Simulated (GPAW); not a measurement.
## Trilayer T-MgBr2: surface electronic structure

The cell holds 9 atoms: 6 Br and 3 Mg. Cell: a = 3.810 Å, b = 3.810 Å, c = 30.650 Å, α = 90.0°, β = 90.0°, γ = 120.0°. It derives from MgBr2. How the cell was made: sheets cut from a layered crystal; 3 sheets.; then relaxed. Regions: L1, 1 atom (1 Br); L2, 1 atom (1 Mg); L3, 1 atom (1 Br); mid, 1 atom (1 Mg); rest, 5 atoms (4 Br and 1 Mg). Vacuum lies along c.

```xyz
9
Lattice="3.8100 0.0000 0.0000 -1.9050 3.2996 0.0000 0.0000 0.0000 30.6500" Properties=species:S:1:pos:R:3
Br    0.0000    2.1997   23.0958
Mg    0.0000    0.0000   21.5887
Br    1.9050    1.0999   20.0868
Br    0.0000    2.1997   16.8245
Mg    0.0000    0.0000   15.3250
Br    1.9050    1.0999   13.8255
Br    0.0000    2.1997   10.5632
Mg    0.0000    0.0000    9.0613
Br    1.9050    1.0999    7.5542
```

```yaml
method: DFT, PBEsol, PAW datasets of GPAW, plane waves, scalar-relativistic
program: GPAW 26.7.0
settings_of_one_run: cutoff 420 eV, 12×12×1 k-mesh, Fermi-Dirac occupations, smearing width 0.02 eV, gpaw pw, DOS method Gaussian, spectral half width 0.05 eV, supercell matrix ([1, 0, 0], [0, 1, 0], [0, 0, 1]), primitive lattice ([3.81, 0.0, 0.0], [-1.905, 3.299557, 0.0], [0.0, 0.0, 30.65]) Å, weights of the smooth orbitals' Fourier coefficients, renormalised
cost: 2 runs, 8.1 min in all on 4 MPI ranks of Intel Xeon 6975P-C (Granite Rapids), shared host (the runs of this entry)
notes: The affinity uses the Kohn–Sham gap, which is too small, so the true affinity is lower and the true ionisation potential usually higher.
ionisation_potential: 7.34 eV
electron_affinity_kohn_sham: 2.78 eV
```

The valence top of trilayer T-MgBr2 lies 7.34 eV below the vacuum and the lowest empty level 2.78 eV. The gap on the path is nearly direct (the least direct gap, at Γ, is within 0.03 eV).

[Logs are printed without paths, hosts, clocks, repeated set-up lines and the standing remarks that a program may print on its own settings, such as how far it seeks lower states.]

[Hosts, paths, dates, database ids (printed as entryN), source tags and the programs' standing remarks are cut or masked in the printed files.]

[Maps of the electrostatic potential energy from the unnamed code leave out the sawtooth potential of an applied field or a dipole correction, so their vacuum need not be flat; work functions include it.]
